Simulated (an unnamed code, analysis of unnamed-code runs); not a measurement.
**Does V_Ba go to the (001) surface of Ba2ZrO4?**

How does the energy of V_Ba change with depth under the (001) face of Ba2ZrO4? Model: a cell of 56 host atoms with 1 Ba taken out, a symmetric slab with vacuum.

Method: plane-wave PAW DFT, PBE; a slab with vacuum, neutral defects, in the unnamed code.

## (1) The structure

The cell holds 55 atoms: 15 Ba, 8 Zr and 32 O. Its edges and angles: a = 8.407 Å, b = 8.407 Å, c = 24.000 Å, α = 90.0°, β = 90.0°, γ = 90.0°. It derives from Ba2ZrO4 (space group I4/mmm), repeated 2×2×1. Vacuum lies along c. Nearest the centre at fractional (0.735, 0.751, 0.724): O22 at 2.68 Å, O8 at 2.68 Å, O50 at 2.81 Å, O38 at 2.92 Å, O23 at 2.92 Å, O51 at 2.92 Å, O49 at 3.27 Å, O36 at 3.28 Å.

Structure file:

```xyz
55
Lattice="8.4071 0.0000 0.0000 0.0000 8.4071 0.0000 0.0000 0.0000 24.0000" Properties=species:S:1:pos:R:3
Ba    1.9790    2.1096   17.3756
Ba    4.2090    4.0959    6.6082
Ba    4.2074    4.2400   10.6170
Ba    2.1430    2.1084   13.3627
Zr    4.2054    4.2032   15.3977
Zr    2.0980    2.1101    8.5835
O     2.4026    2.1038    6.5192
O     4.2054    4.5077   17.4621
O     4.1619    2.1093   15.6132
O     2.1037    4.2566   15.3966
O     4.2058    4.0145   13.2512
O     1.9079    2.1155   10.7302
O     2.1340    4.2117    8.5778
O     4.2075    2.0833    8.7962
Ba    2.2173    6.3119   17.3738
Ba    4.2073    8.5383    6.6066
Ba    4.2086    8.3788   10.6180
Ba    2.0774    6.3127   13.3645
Zr    4.2053    8.4222   15.3980
Zr    2.1136    6.3136    8.5836
O     1.8079    6.3160    6.5194
O     4.2104    8.1182   17.4621
O     4.2485    6.3128   15.1861
O     2.1038    8.3695   15.4017
O     4.2003    8.6118   13.2509
O     2.3021    6.3103   10.7304
O     2.0774    8.4152    8.5862
O     4.2075    6.3410    8.3676
Ba    6.4213    2.1086   17.3735
Ba    8.4105    4.3348    6.6067
Ba    8.4123    4.1755   10.6180
Ba    6.2809    2.1088   13.3645
Zr    8.4088    4.2190   15.3974
Zr    6.3171    2.1101    8.5839
O     6.0118    2.1125    6.5194
O     8.4139    3.9150   17.4620
O     8.4519    2.1093   15.1857
O     6.3073    4.1661   15.4018
O     8.4038    4.4087   13.2509
O     6.5062    2.1067   10.7304
O     6.2811    4.2116    8.5865
O     8.4110    2.1376    8.3678
Ba    8.4123    8.2995    6.6083
Ba    8.4111    8.4438   10.6169
Ba    6.3461    6.3122   13.3625
Zr    8.4090    8.4068   15.3975
Zr    6.3015    6.3136    8.5836
O     6.6058    6.3073    6.5192
O     8.4093    8.7115   17.4621
O     8.3654    6.3128   15.6133
O     6.3073    8.4598   15.3967
O     8.4092    8.2180   13.2511
O     6.1111    6.3190   10.7303
O     6.3377    8.4152    8.5778
O     8.4110    6.2866    8.7960
```

The cell's shortest repeat is 8.4 Å.

## (2) The clean slab

The slab is cut stoichiometric, symmetric and without a dipole, at the in-plane lattice of the database's bulk structure, and all its atoms relax. Miller indices refer to pymatgen's conventional standard cell, whose axes can be ordered otherwise than in the space-group symbol.

Contents of slab/input.yaml:

```yaml
crystal:
  lattice:
    - [4.203543, 0.0, 0.0]
    - [0.0, 4.203543, 0.0]
    - [0.0, 0.0, 24.0]
  atoms:
    - { symbol: Ba, position: [0.5, 0.5, 0.7243454] }
    - { symbol: Ba, position: [1.0, 1.0, 0.2756546] }
    - { symbol: Ba, position: [1.0, 1.0, 0.4419154] }
    - { symbol: Ba, position: [0.5, 0.5, 0.5580846] }
    - { symbol: Zr, position: [1.0, 1.0, 0.641215] }
    - { symbol: Zr, position: [0.5, 0.5, 0.358785] }
    - { symbol: O, position: [0.5, 0.5, 0.2704517] }
    - { symbol: O, position: [1.0, 1.0, 0.7295483] }
    - { symbol: O, position: [1.0, 0.5, 0.641215] }
    - { symbol: O, position: [0.5, 1.0, 0.641215] }
    - { symbol: O, position: [1.0, 1.0, 0.5528817] }
    - { symbol: O, position: [0.5, 0.5, 0.4471183] }
    - { symbol: O, position: [0.5, 1.0, 0.358785] }
    - { symbol: O, position: [1.0, 0.5, 0.358785] }
basis:
  ecutwfc: 420
  xc_grid: 2
hamiltonian:
  xc: pbe
kpoints:
  mp_grid: { grid: [4, 4, 1] }
scf:
  occupations: { method: fermi_dirac, width: 0.01 }
  max_iter: 100
relax:
  f_tol: 0.01
  max_steps: 100
  random_displacement: { amplitude: 0.03, seed: 1708 }
output:
  forces: true
  eigenvalues: true
```

On the command line:

```bash
dft run input.yaml --threads 8 --pin off --max-ram 18841MiB --backend cpu --events-out ev --progress --plain --runs-dir out
```

Numbers of over 12 decimals in the logs are rounded to 6 here.

Log:

```text
[... repeated set-up lines and file paths are left out, and long positions are rounded to six places ...]
The last accepted step is kept in <dir> (removed where the run ends without a failure and the disk answers)
Engine: dft, aarch64-unknown-linux-gnu
Pseudopotentials: kind: paw
Pseudopotential: Ba, paw, valence charge 10, recommended cutoff 420 eV (normal), Ba.paw
Pseudopotential: Zr, paw, valence charge 12, recommended cutoff 420 eV (normal), Zr.paw
Pseudopotential: O, paw, valence charge 6, recommended cutoff 420 eV (normal), O.paw
Functional definition: PBE
  parameter kappa = 0.804
  parameter beta = 0.066725
  exchange = pbe_x(kappa = kappa, mu = beta*pi^2/3)
  correlation = pbe_c(beta = beta)
Crystal: 14 atoms, lattice volume = 424.075 Å³
Basis set: ecut = 420 eV, 8189 PW (Γ), exchange–correlation on 60×60×324 points (8 copies of the dense FFT grid, shifted against one another)
Bands: 70, of which v1, the nominal top of the filled ones, is band 56 counted from 1 (55 counted from 0)
Symmetry: 1 space group operations
k-points: 10 of 16 (time reversal used)
Non-local potential: Ba, projectors of the file, l = 0: 3, l = 1: 2, l = 2: 2, l = 3: 2
Non-local potential: Zr, projectors of the file, l = 0: 3, l = 1: 2, l = 2: 2, l = 3: 2
Non-local potential: O, projectors of the file, l = 0: 2, l = 1: 2, l = 2: 1
PAW form: soft (Blöchl's): semilocal exchange-correlation on the pseudo side does not see the compensation charge
PAW one-centre angular grid: Ba, 194 points (default); XC on 64 Gauss nodes
PAW one-centre angular grid: Zr, 590 points (default); XC on 64 Gauss nodes
PAW one-centre angular grid: O, 110 points (default); XC on 64 Gauss nodes
Initial density: superposition of atomic densities (neutral atoms: chi_scale 0, normalization atom), corrected by the library's trained network
Initial wavefunctions: pseudopotential atomic-orbital guess
Functional: x = pbe(κ = 0.804, μ = 0.219515), c = pbe(β = 0.066725)
SCF iter   1: F=—  HF=-36727.616243 eV  |F-HF|=—  |Δ(HF+E_count)|=         —  Δρ=1.21e-3  dr2=1.50e-2  ethr=1.77e-3  ⟨swp⟩=8.3  Hψ=3467  notcnv=0  defer=12
preconditioner: auto → Resta (q_TF=auto, 2.185 Å⁻¹)  ε∞=3.2  [insulator: Δε(μ)=2.481 eV  Ē_g=11.502 eV  σ=0.010 eV  W_gap=1.00  n_scr=88 (ndim 8)  ℏωp=16.9 eV  f_vac=0.418  D(μ)=0.00/eV (n_scr^D=0)  ε∞_Penn≈3.2  vacuum switching on, ρ_ref=9.6e-3 e/Å³]
SCF iter   2: F=—  HF=-36727.619208 eV  |F-HF|=—  |Δ(HF+E_count)|=   2.97e-3  Δρ=1.15e-3  dr2=5.30e-3  ethr=1.34e-5  ⟨swp⟩=3.9  Hψ=1590  notcnv=0  defer=78
SCF iter   3: F=—  HF=-36727.619198 eV  |F-HF|=—  |Δ(HF+E_count)|=   9.45e-6  Δρ=3.46e-4  dr2=9.02e-4  ethr=4.74e-6  ⟨swp⟩=3.3  Hψ=1112  notcnv=0  defer=78
[...]
relax step  12: F+E_penalty+E_count = -36727.68795470 eV  Δ(F+E_penalty+E_count) = -1.422e-5 eV  max|allowed force component| = 2.564e-3 eV/Å  Δτ_max = 0.0127 Å  (7 SCF iters, accepted)
SCF converged after 7 iterations
Free energy (F): -36727.687955 eV
Harris-Foulkes:  -36727.687955 eV  (|F-HF|=9.17e-9)
Internal energy: -36727.687955 eV  (E = F + TS)
E sigma→0 (E₀):  -36727.687955 eV
Fermi energy:    4.842215 eV
--- Per-component energies (eV) ---
  E_band       = -892.308809
  E_kinetic    = 2749.163928
  E_local      = -59906.147163  (includes V_loc(G=0)·N_el)
  E_nonlocal   = 761.503134
  E_hartree    = 28889.291361
  E_xc         = -1597.596990
  E_vxc        = -1692.560098  (∫ρ·V_xc dr)
  E_paw        = -28070.789967  (= ΣΔE_a)
  E_vpaw       = -582.874337  (= ΣTr[D̂ρ^β])
  E_aug_tail   = 0.019502  (compensation charges beyond the density's cutoff)
  E_ewald      = 20446.868241
  E_smearing   = -0.000000  (= −TS)
  E_closure    = -0.000000  (closes the sum)
  Σ components = -36727.687955   (vs F -36727.687955, Δ=0.00e0)
--- Forces (eV/Å), atoms counted from 1 ---
  atom   1  Ba     0.00188749    -0.00013856     0.00167191
  atom   2  Ba    -0.00084955     0.00000672    -0.00074561
  atom   3  Ba    -0.00079941    -0.00058977    -0.00018943
  atom   4  Ba     0.00012626    -0.00026086    -0.00057726
  atom   5  Zr     0.00175730    -0.00025338    -0.00055248
  atom   6  Zr    -0.00096564     0.00062868    -0.00011394
  atom   7  O      0.00135302    -0.00005212     0.00007868
  atom   8  O     -0.00173928     0.00026797    -0.00025510
  atom   9  O     -0.00058738     0.00018701    -0.00056875
  atom  10  O     -0.00086812     0.00019902    -0.00122313
  atom  11  O      0.00003510     0.00019099     0.00256317
  atom  12  O     -0.00057365    -0.00031021    -0.00128539
  atom  13  O      0.00079352     0.00007863     0.00051122
  atom  14  O      0.00042656     0.00005759     0.00067380
  max |Σ_I F_I| component: 1.23e-5 eV/Å
--- Band table (eV; the first three rows and the last of 10) ---
  k-point 0: bands = ["-43.5740", "-43.5734", "-22.5473", "-22.5465", [... 62 left out ...] "7.8687", "8.0680", "8.1733", "8.2989"]
  k-point 1: bands = ["-43.5724", "-43.5719", "-22.5352", "-22.5344", [... 62 left out ...] "8.7275", "8.7298", "8.9411", "9.1558"]
  [... further k-points left out ...]
--- Relaxed structure (12 steps of the walk, 10 accepted, 0 SCFs on fresh bases) ---
  F+E_penalty+E_count = -36727.68795470 eV   max|allowed force component| = 2.564e-3 eV/Å
  atoms:
    - { symbol: Ba, position: [0.476117, 0.502176, 0.723658] }
    - { symbol: Ba, position: [1.024814, 1.001768, 0.275572] }
    - { symbol: Ba, position: [1.004245, 1.001898, 0.442235] }
    - { symbol: Ba, position: [0.497168, 0.501951, 0.556995] }
    - { symbol: Zr, position: [0.997169, 1.001900, 0.641725] }
    - { symbol: Zr, position: [0.504162, 0.501855, 0.357499] }
    - { symbol: O, position: [0.477089, 0.501985, 0.270932] }
    - { symbol: O, position: [1.024720, 1.001507, 0.728291] }
    - { symbol: O, position: [1.004759, 0.501796, 0.641745] }
    - { symbol: O, position: [0.503284, 1.001750, 0.641467] }
    - { symbol: O, position: [1.008916, 1.001691, 0.551713] }
    - { symbol: O, position: [0.492680, 0.501940, 0.447512] }
    - { symbol: O, position: [0.496663, 1.001890, 0.357480] }
    - { symbol: O, position: [0.998159, 0.501897, 0.357755] }
```

Wall time 57 s (8 threads of Arm Neoverse V1, shared host); peak memory 1.4 GiB; 7.1 min of CPU time.

Step by step:

```tsv
step	energy less that of the first step (eV)	largest force component (eV/Å)
1	0.0000	0.8411
2	0.1358	1.1239
3	-0.0311	0.4226
4	-0.0542	0.2923
5	-0.0665	0.0509
6	-0.0675	0.0065
7	-0.0675	0.0065
8	-0.0218	0.2685
9	-0.0676	0.0101
10	-0.0679	0.0022
11	-0.0679	0.0022
12	-0.0679	0.0026
```

Relaxation steps 2, 8 were tried and not accepted.

The atoms that moved most (Å, from the sites as typed, ahead of the random displacement, the mean shift of all atoms taken out):

```tsv
atom	dx	dy	dz	length
Ba1	-0.103	0.001	-0.007	0.104
O8	0.101	-0.001	-0.021	0.103
Ba2	0.101	0.000	0.007	0.102
O7	-0.099	0.001	0.021	0.101
O11	0.034	-0.001	-0.019	0.039
O12	-0.034	0.000	0.019	0.039
O9	0.017	0.000	0.022	0.028
O13	-0.017	0.000	-0.022	0.028
```

Final coordinates:

```xyz
14
Lattice="4.2035 0.0000 0.0000 0.0000 4.2035 0.0000 0.0000 0.0000 24.0000" Properties=species:S:1:pos:R:3
Ba    2.0014    2.1109   17.3678
Ba    4.3078    4.2110    6.6137
Ba    4.2214    4.2115   10.6136
Ba    2.0899    2.1100   13.3679
Zr    4.1916    4.2115   15.4014
Zr    2.1193    2.1096    8.5800
O     2.0055    2.1101    6.5024
O     4.3075    4.2099   17.4790
O     4.2235    2.1093   15.4019
O     2.1156    4.2109   15.3952
O     4.2410    4.2107   13.2411
O     2.0710    2.1099   10.7403
O     2.0877    4.2115    8.5795
O     4.1958    2.1097    8.5861
```

With the common shift taken out, atoms move by up to 0.10 Å from the bulk-cut sites, and by up to 0.02 Å along the normal.

On a dense mesh the slab's energy differs by under 1 meV an atom, so the sampling is kept; the layers are compared at one sampling, where most of this error should cancel, which was not tested.

## (3) Does the supercell reconstruct?

The clean supercell is relaxed from displaced atoms, since a reconstruction that only the larger cell allows would otherwise be counted to the defect.

Contents of pristine.relax/input.yaml:

```yaml
crystal:
  lattice:
    - [8.407086, 0.0, 0.0]
    - [0.0, 8.407086, 0.0]
    - [0.0, 0.0, 24.0]
  atoms:
    - { symbol: Ba, position: [0.23805868, 0.25108819, 0.72365765] }
    - { symbol: Ba, position: [0.51240702, 0.50088424, 0.27557189] }
    - { symbol: Ba, position: [0.5021225, 0.50094876, 0.44223466] }
    - { symbol: Ba, position: [0.24858382, 0.25097561, 0.55699489] }
[... 46 atom lines left out ...]
    - { symbol: O, position: [1.00237967, 0.7508979, 0.6417453] }
    - { symbol: O, position: [0.75164207, 1.00087479, 0.64146725] }
    - { symbol: O, position: [1.00445816, 1.0008454, 0.55171305] }
    - { symbol: O, position: [0.74634007, 0.75096998, 0.44751172] }
    - { symbol: O, position: [0.7483314, 1.00094485, 0.35748047] }
    - { symbol: O, position: [0.99907973, 0.7509486, 0.35775534] }
basis:
  ecutwfc: 420
  xc_grid: 2
hamiltonian:
  xc: pbe
kpoints:
  mp_grid: { grid: [2, 2, 1] }
scf:
  occupations: { method: fermi_dirac, width: 0.01 }
  max_iter: 80
output:
  forces: true
relax:
  f_tol: 0.015
  max_steps: 80
  random_displacement: { amplitude: 0.05, seed: 1717 }
```

Log:

```text
[...]
Crystal: 56 atoms, lattice volume = 1696.298 Å³
Basis set: ecut = 420 eV, 33125 PW (Γ), exchange–correlation on 120×120×324 points (8 copies of the dense FFT grid, shifted against one another)
Bands: 280, of which v1, the nominal top of the filled ones, is band 224 counted from 1 (223 counted from 0)
Symmetry: 1 space group operations
k-points: 4
[...]
SCF iter   1: F=—  HF=-146910.169019 eV  |F-HF|=—  |Δ(HF+E_count)|=         —  Δρ=1.27e-3  dr2=9.80e-2  ethr=1.77e-3  ⟨swp⟩=7.8  Hψ=5453  notcnv=0  defer=96
[...]
SCF iter   7: F=-146910.170883 eV  HF=-146910.170883 eV  |F-HF|=3.73e-7  |Δ(HF+E_count)|=   4.59e-6  Δρ=1.42e-5  dr2=3.40e-6  ethr=1.26e-9  ⟨swp⟩=5.0  Hψ=3882  notcnv=0
SCF 1 converged in 7 iterations: F = -146910.170883 eV  dr2 = 3.40e-6
[...]
- { symbol: Ba, position: [0.263627, 0.750414, 0.723934] }
    - { symbol: Ba, position: [0.500328, 1.015245, 0.275301] }
    - { symbol: Ba, position: [0.500480, 0.996273, 0.442443] }
    - { symbol: Ba, position: [0.246987, 0.750509, 0.556883] }
    - { symbol: Zr, position: [0.500098, 1.001435, 0.641609] }
    - { symbol: Zr, position: [0.251284, 0.750618, 0.357678] }
[...]
- { symbol: Zr, position: [1.000081, 0.501468, 0.641587] }
    - { symbol: Zr, position: [0.751288, 0.250618, 0.357690] }
[...]
- { symbol: Ba, position: [0.735290, 0.750523, 0.724010] }
    - { symbol: Ba, position: [1.000503, 0.986833, 0.275371] }
    - { symbol: Ba, position: [1.000357, 1.004003, 0.442396] }
    - { symbol: Ba, position: [0.754730, 0.750458, 0.556798] }
    - { symbol: Zr, position: [1.000115, 0.999600, 0.641591] }
    - { symbol: Zr, position: [0.749428, 0.750623, 0.357676] }
[...]
- { symbol: O, position: [1.000137, 0.977137, 0.552157] }
    - { symbol: O, position: [0.726786, 0.751260, 0.447122] }
    - { symbol: O, position: [0.753738, 1.000598, 0.357434] }
    - { symbol: O, position: [1.000344, 0.747408, 0.366528] }
[key lines of the parts left out:]
SCF converged after 9 iterations
Free energy (F): -146910.940708 eV
Fermi energy:    4.808328 eV
```

Wall time 3.5 min (8 threads); peak memory 8.5 GiB.

Atoms end at most 0.40 Å from the small cell's positions: the larger cell lets the slab distort, and the defects are built on the new structure.

(Continued in part 2 of 2.)

[Logs are printed without paths, hosts, clocks, repeated set-up lines and the standing remarks that a program may print on its own settings, such as how far it seeks lower states.]

[Hosts, paths, dates, database ids (printed as entryN), source tags and the programs' standing remarks are cut or masked in the printed files.]

[Maps of the electrostatic potential energy from the unnamed code leave out the sawtooth potential of an applied field or a dipole correction, so their vacuum need not be flat.]
